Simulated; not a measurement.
# ZrO2 (P2_1/c):F_i (void), thermodynamic levels from a 96-atom cell

Wanted: the transition levels of a interstitial in ZrO2 (P2_1/c), from a cell of 96 host atoms with 1 F put in.

Program: an electronic-structure code. Level of theory: place-levels on r2SCAN runs: charge-transition levels and formation energies with image-charge correction and potential alignment at the atomic sites; PAW set soft_1. Results are calculated unless marked as measured.

## 1. The starting structure

The cell holds 97 atoms: 32 Zr, 64 O and 1 F. Cell: a = 10.304 Å, b = 10.454 Å, c = 10.658 Å, α = 90.0°, β = 99.4°, γ = 90.0°. It derives from ZrO2 (space group P2_1/c). Nearest the centre at fractional (0.042, 0.491, 0.255): F97 at 0.00 Å, Zr28 at 2.04 Å, O59 at 2.04 Å, O30 at 2.04 Å, O29 at 2.04 Å, O60 at 2.07 Å, O8 at 2.25 Å, Zr49 at 2.57 Å.

Known beforehand: the electronic dielectric constant, principal values (4.99, 5.46, 5.48), and the static one, principal values (17.55, 22.75, 24.92), computed on the host (DFPT, PBEsol, on the r2SCAN cell), and a cell off the functional's own equilibrium shifts the ionic part.

The cell's shortest repeat is 10.3 Å.

## 2. What was run first

A transition level is the Fermi level at which two charge states cost the same, so each charge needs its own total energy, at its own relaxed structure.

Each atom starts 0.05 Å or so off its site in a random direction. Forces are taken at one point at (¼, ¼, ¼). The cell holds 1 electron more than the neutral one, with a uniform background that keeps it neutral on the whole.

The sampling was tested on the host first: at the k-points planned (1x1x1 shifted 0.25 0.25 0.25) its energy lies 0.000 eV an atom from the dense-mesh value, under the bound of 0.02 eV set for this test; that bounds the host's error, not the defect's.

One of the inputs; charge, spin and start change from state to state.

qm1.relax/input.yaml reads:

```yaml
crystal:
  lattice:
    - [10.30448712, 0.0, 0.00352834]
    - [0.0, 10.45403705, 0.0]
    - [-1.74354127, 0.0, 10.51483505]
  atoms:
    - { symbol: Zr, position: [0.36192815, 0.47894413, 0.39512011] }
    - { symbol: Zr, position: [0.36192815, 0.27105587, 0.14512011] }
    - { symbol: Zr, position: [0.13807185, 0.22894413, 0.35487989] }
[... 2 atom lines left out ...]
    - { symbol: O, position: [0.0346024, 0.16684446, 0.17201239] }
[... 1 atom line left out ...]
    - { symbol: O, position: [0.22480158, 0.37868602, 0.23895345] }
[... 1 atom line left out ...]
    - { symbol: O, position: [0.22480158, 0.37131398, 0.48895345] }
[... 16 atom lines left out ...]
    - { symbol: Zr, position: [0.13807185, 0.72894413, 0.35487989] }
    - { symbol: Zr, position: [0.13807185, 0.52105587, 0.10487989] }
    - { symbol: O, position: [0.0346024, 0.58315554, 0.42201239] }
    - { symbol: O, position: [0.0346024, 0.66684446, 0.17201239] }
[... 2 atom lines left out ...]
    - { symbol: O, position: [0.27519842, 0.62131398, 0.26104655] }
[... 7 atom lines left out ...]
    - { symbol: O, position: [0.0346024, 0.58315554, 0.92201239] }
[... 1 atom line left out ...]
    - { symbol: O, position: [0.27519842, 0.62868602, 0.51104655] }
[... 5 atom lines left out ...]
    - { symbol: Zr, position: [0.86192815, 0.47894413, 0.39512011] }
    - { symbol: Zr, position: [0.86192815, 0.27105587, 0.14512011] }
[... 5 atom lines left out ...]
    - { symbol: O, position: [0.72480158, 0.37868602, 0.23895345] }
[... 2 atom lines left out ...]
    - { symbol: O, position: [0.9653976, 0.33315554, 0.32798761] }
    - { symbol: O, position: [0.9653976, 0.41684446, 0.07798761] }
[... 13 atom lines left out ...]
    - { symbol: Zr, position: [0.86192815, 0.77105587, 0.14512011] }
[... 6 atom lines left out ...]
    - { symbol: O, position: [0.77519842, 0.62131398, 0.26104655] }
[... 15 atom lines left out ...]
    - { symbol: F, position: [0.042245, 0.490765, 0.254874] }
  host:
    repeats: [2, 2, 2]
    atoms:
      - { symbol: Zr, position: [0.7238563, 0.95788826, 0.79024022] }
      - { symbol: Zr, position: [0.7238563, 0.54211174, 0.29024022] }
      # ... 10 more atoms of the perfect host
total_charge: -1
basis:
  ecutwfc: 500
  xc_grid: 2
hamiltonian:
  xc: r2scan
  pseudopotentials: { kind: paw, paw: { folder: soft_1 } }
kpoints:
  mp_grid: { grid: [1, 1, 1], shift: [0.25, 0.25, 0.25] }
scf:
  occupations: { method: fixed }
  max_iter: 60
output:
  forces: true
  charged_corrections:
    epsilon: [[5.41, 0.0, 0.17], [0.0, 5.46, 0.0], [0.17, 0.0, 5.06]]
    static_epsilon: [[24.57, 0.0, 1.56], [0.0, 22.75, 0.0], [1.56, 0.0, 17.9]]
    defect_position: [0.042245, 0.490765, 0.254874]
relax:
  f_tol: 0.02
  max_steps: 80
  random_displacement: { amplitude: 0.05, seed: 1609 }
checkpoint:
  write: "../qm1.relax.run"
  compress: false
  write_wavefunctions: true
  write_every: 100000
```

Command:

```bash
> dft run input.yaml --threads 4 --pin off --max-ram 15073MiB --backend cpu --events-out ev --progress --plain --runs-dir out
```

Defect states can disperse in a cell of this size, so the energy is taken again at a 2×2×2 shifted mesh, on the relaxed structure.

The run of this state that the levels use, under r2SCAN:

qm1.point/input.yaml reads:

```yaml
crystal:
  checkpoint: "../qm1.relax.run"
  host: checkpoint
total_charge: -1
basis:
  ecutwfc: 500
  xc_grid: 2
hamiltonian:
  xc: r2scan
  pseudopotentials: { kind: paw, paw: { folder: soft_1 } }
kpoints:
  mp_grid: { grid: [2, 2, 2], shift: [0.5, 0.5, 0.5] }
scf:
  occupations: { method: fermi_dirac, width: 0.01 }
  max_iter: 60
output:
  forces: true
  eigenvalues: true
  charged_corrections:
    epsilon: [[5.41, 0.0, 0.17], [0.0, 5.46, 0.0], [0.17, 0.0, 5.06]]
    static_epsilon: [[24.57, 0.0, 1.56], [0.0, 22.75, 0.0], [1.56, 0.0, 17.9]]
    defect_position: [0.042245, 0.490765, 0.254874]
  eigenstates: { localisation: true }
  populations: true
  band_densities: [{ bands: [v1, v1] }, { bands: [c1, c1] }]
  write_density: true
  write_potential: true
  volumetric_format: npy
  elf: true
checkpoint:
  read: "../qm1.relax.run"
  write: "../qm1.point.run"
  compress: false
  write_wavefunctions: false
  write_every: 100000
```

Relaxations under r2SCAN at one point at (¼, ¼, ¼); times on 4 threads of Intel Xeon Platinum 8259CL at 2.50GHz (Skylake/Cascade Lake), shared host:

```
charge  moment (μB)  occupations    outcome  steps  largest displacement against the far atoms (Å)     time
    −1            0        fixed  converged      8                                            0.70  6.6 min
     0            1        fixed  converged     15                                            0.69   23 min
```

Single points under r2SCAN at a 2×2×2 shifted mesh; times on 4 threads of Intel Xeon Platinum 8259CL at 2.50GHz (Skylake/Cascade Lake), shared host:

| charge | moment (μB) | occupations | outcome | time |
| --- | --- | --- | --- | --- |
| −1 | 0 | fermi-dirac | converged | 3.3 min |
| 0 | 1 | fermi-dirac | converged | 7.8 min |

Distances (Å) from F97 to the nearest atoms after relaxation with r2SCAN:

```
charge  moment (μB)       1.       2.       3.      4.       5.       6.
    −1            0  Zr 2.17   O 2.27  Zr 2.32  O 2.36  Zr 2.41   O 2.44
     0            1   O 2.09  Zr 2.12   O 2.32  O 2.43  Zr 2.46  Zr 2.54
```

## 3. Placing the levels, r2SCAN

A charged cell interacts with its images and the background, and its potential has another zero than the host's. place-levels removes the first by a point-charge model, screened by the static dielectric constant since the ions have relaxed around the charge, and the second by comparing potentials at atoms far from the defect.

The host is a run of the defect-free crystal in the same cutoffs, grids and k-points, so that basis and sampling errors cancel in part in the differences. The host is run in a cell of 12 atoms on a matching mesh. Its band edges are searched through the zone by a band path, so the gap is smaller than, or equal to, that on the mesh. Chemical potentials are energies per atom of F (F2 molecule), run with the same functional and cutoff.

levels.point.yaml reads:

```yaml
host:
  run: host.point.run
states: [qm1.point.run, q0_M1.point.run]
geometry_from:
  qm1.point.run: qm1.relax.run
  q0_M1.point.run: q0_M1.relax.run
  host.point.run: host.relax.run
chemical_potentials:
  F:
    energy: -806.862156
    dataset: "<sha256 of the dataset>"
epsilon:
  - [5.41, 0.0, 0.17]
  - [0.0, 5.46, 0.0]
  - [0.17, 0.0, 5.06]
static_epsilon:
  - [24.57, 0.0, 1.56]
  - [0.0, 22.75, 0.0]
  - [1.56, 0.0, 17.9]
vertical:
  - { from: qm1.point.run, to: qm1.point_neutral.run }
```

Command:

```bash
> dft place-levels levels.point.yaml -- --threads 4 --pin off --max-ram 15073MiB
```

Numbers of over 12 decimals in the logs are rounded to 6 here.

Output:

```text
[... repeated set-up lines and file paths are left out, and long positions are rounded to six places ...]
(0/-1) 0.334 eV above the valence edge, 3.825 eV under the conduction edge
formation energy of charge 0: +0.034 eV with the Fermi level at the valence edge
formation energy of charge -1: +0.368 eV with the Fermi level at the valence edge
vertical -1 to 0: no energy, since no alignment is typed
  the change from vertical[0].from (qm1.point.run) to vertical[0].to (qm1.point_neutral.run): by its potential at epsilon [[5.41, 0, 0.17], [0, 5.46, 0], [0.17, 0, 5.06]] it stands at 0.059 0.627 0.451, with an rms radius of about 5.6 Å (3.3 2.6 3.6 Å across [...]
  edges by r2scan, gap 4.159 eV; the host is sampled to repeats of 27.12 Å
  the defect's cells are sampled to repeats of 27.12 Å, like sampling
  charge 0: +0.000 eV for its dipole among its images, +0.000 omitted
  charge -1: -171620.7358 eV with its correction of -0.008 eV, at epsilon [[24.57, 0, 1.56], [0, 22.75, 0], [1.56, 0, 17.9]], aligned at sites: +0.0988 eV, mean over 51 atomic sites at or beyond 5.15 Å from the defect at [0.0422, 0.4908, 0.2549], with [...]
  of states[1] (q0_M1.point.run): stability_check_not_made
  of states[0] (qm1.point.run): it parts from the run at its places by a charge that spreads by about 3.6 Å along one vector (1.8 Å or more is wide), by its potential at epsilon [[5.41, 0, 0.17], [0, 5.46, 0], [0.17, 0, 5.06]], taken for that of held ions [...]
  of vertical[0].from (qm1.point.run): its displacements don't fall off away from the defect: farther atoms stand 0.024 Å off the host's places. [...]
  vertical[0].to (qm1.point_neutral.run): levels filled in part (TS 0.007 eV): its energy is of no whole electron's
  of vertical[0].to (qm1.point_neutral.run): its displacements don't fall off away from the defect: farther atoms stand 0.024 Å off the host's places. [...]
```

Elapsed: 0.36 s, on 4 threads of Intel Xeon Platinum 8259CL at 2.50GHz (Skylake/Cascade Lake), shared host.

Levels between the charges placed, in eV above the valence top:

|  | gap (eV) | (0/−1) |
| --- | --- | --- |
| r2SCAN | 4.16 | 0.33 |

Corrections by state:

```
charge  moment (μB)  image terms and alignment (eV)  band filling (eV)                                  ε used  over the lowest of its charge, as the program ranks them, band filling apart (eV)
     0          1.0                           0.000                  -                                       -                                                                              0.000
    −1          0.0                          -0.008                  -  principal values (17.55, 22.75, 24.92)                                                                              0.000
```

The charged structures listed were also run neutral, and place-levels reads from each pair, by the potential or the spins, how wide the charge is by which they differ; that can be the carrier of either run.

```
charge  rms radius (Å)  spread where it is widest against the cell (Å)  wide from (Å)  reading
    −1             5.6                                            3.63           1.82     wide
```

The neutral runs of these pairs need not share the spin of the lowest neutral state, and very wide values only mean spread over the cell.

From the program's caveats on the states, each cut to its opening words:

- charge 0 (1 μB): flagged: stability check not made
- charge −1: it parts from the run at its places by a charge that spreads by about 3.6 Å along one vector (1.8 Å or more is wide), by its potential at epsilon [[5.41, 0, [...]
- charge −1: its displacements don't fall off away from the defect: farther atoms stand 0.024 Å off the host's places

Chemical potentials of the elements' reference phases, run alike. Formation energies (elemental references), with the Fermi level at the valence top and at the conduction bottom (gap 4.16 eV):

```csv
charge,at valence top (eV),at conduction bottom (eV),correction included (eV)
0,0.03,0.03,0.00
−1,0.37,-3.79,-0.01
```

(Fermi level (eV), lowest formation energy (eV)): (0.00, 0.03), (0.38, -0.01), (0.76, -0.39), (1.13, -0.76), (1.51, -1.14), (1.89, -1.52), (2.27, -1.90), (2.65, -2.28), (3.03, -2.66), (3.40, -3.03), (3.78, -3.41), (4.16, -3.79)

## 4. The same at the relaxations' own k-points

The relaxations' own energies give the levels at their sampling, for comparison.

levels.relax_mesh.yaml reads:

```yaml
host:
  run: host.relax.run
states: [qm1.relax.run, q0_M1.relax.run]
chemical_potentials:
  F:
    energy: -806.862156
    dataset: "<sha256 of the dataset>"
```

Command:

```bash
> dft place-levels levels.relax_mesh.yaml -- --threads 4 --pin off --max-ram 15073MiB
```

Output:

```text
(0/-1) 0.332 eV above the valence edge, 3.826 eV under the conduction edge
formation energy of charge 0: +0.038 eV with the Fermi level at the valence edge
formation energy of charge -1: +0.370 eV with the Fermi level at the valence edge
  edges by r2scan, gap 4.159 eV; the host is sampled to repeats of 14.68 Å
[... the lines on each state left out ...]
```

The job ended after 0.15 s (4 threads).

Levels between neighbouring charges, in eV above the valence top:

|  | gap (eV) | (0/−1) |
| --- | --- | --- |
| one point at (¼, ¼, ¼) | 4.16 | 0.33 |
| a 2×2×2 shifted mesh | 4.16 | 0.33 |

Going from one point at (¼, ¼, ¼) to a 2×2×2 shifted mesh moves the levels that carry no band-filling term by up to 0.00 eV and formation energies against the elements by up to 0.00 eV.

## 5. Outcome

```yaml
gap_of_the_host: 4.16 eV (r2SCAN)
level_0_minus_1: 0.33 eV above the valence top
lowest_of_the_charges_placed_just_above_the_valence_top_0p02_ev: 0
lowest_of_the_charges_placed_just_below_the_conduction_bottom_0p02_ev: −1
lowest_formation_energy_at_mid_gap_of_the_charges_run_elemental_references: -1.71 eV
```

Of the charges placed (−1 and 0), the lowest changes at 0.33 eV (0/−1) above the valence top, in a gap of 4.16 eV. Charges above 0 and below −1 were not placed, so these runs say nothing of levels that involve them. States placed: 0 at 1 μB; −1 at 0 μB. Other spin states or structures, where not listed, weren't placed. F is taken at its element; compounds, which aren't counted here, bound the chemical potentials and would shift these formation energies. Going from one point at (¼, ¼, ¼) to a 2×2×2 shifted mesh moves the levels that carry no band-filling term by up to 0.00 eV and formation energies against the elements by up to 0.00 eV. Limits: r2SCAN makes the gap too small and tends to spread out bound carriers; where a gas molecule sets a chemical potential or the host's formation energy, its binding is uncorrected.

[Logs are printed without paths, hosts, clocks, repeated set-up lines and the standing remarks that a program may print on its own settings, such as how far it seeks lower states.]

[Hosts, paths, dates, database ids (printed as entryN), source tags and the programs' standing remarks are cut or masked in the printed files.]

[Where a table of states has a column of steps, it counts the stored structures, which are thinned; the runs took as many ionic steps or more.]

[A defect's name tells the site on which it was built; relaxed atoms can leave that site.]

[For some hosts the program warned that the k-mesh of the response run may be too coarse for force constants and the static dielectric constant; such warnings are not shown here.]
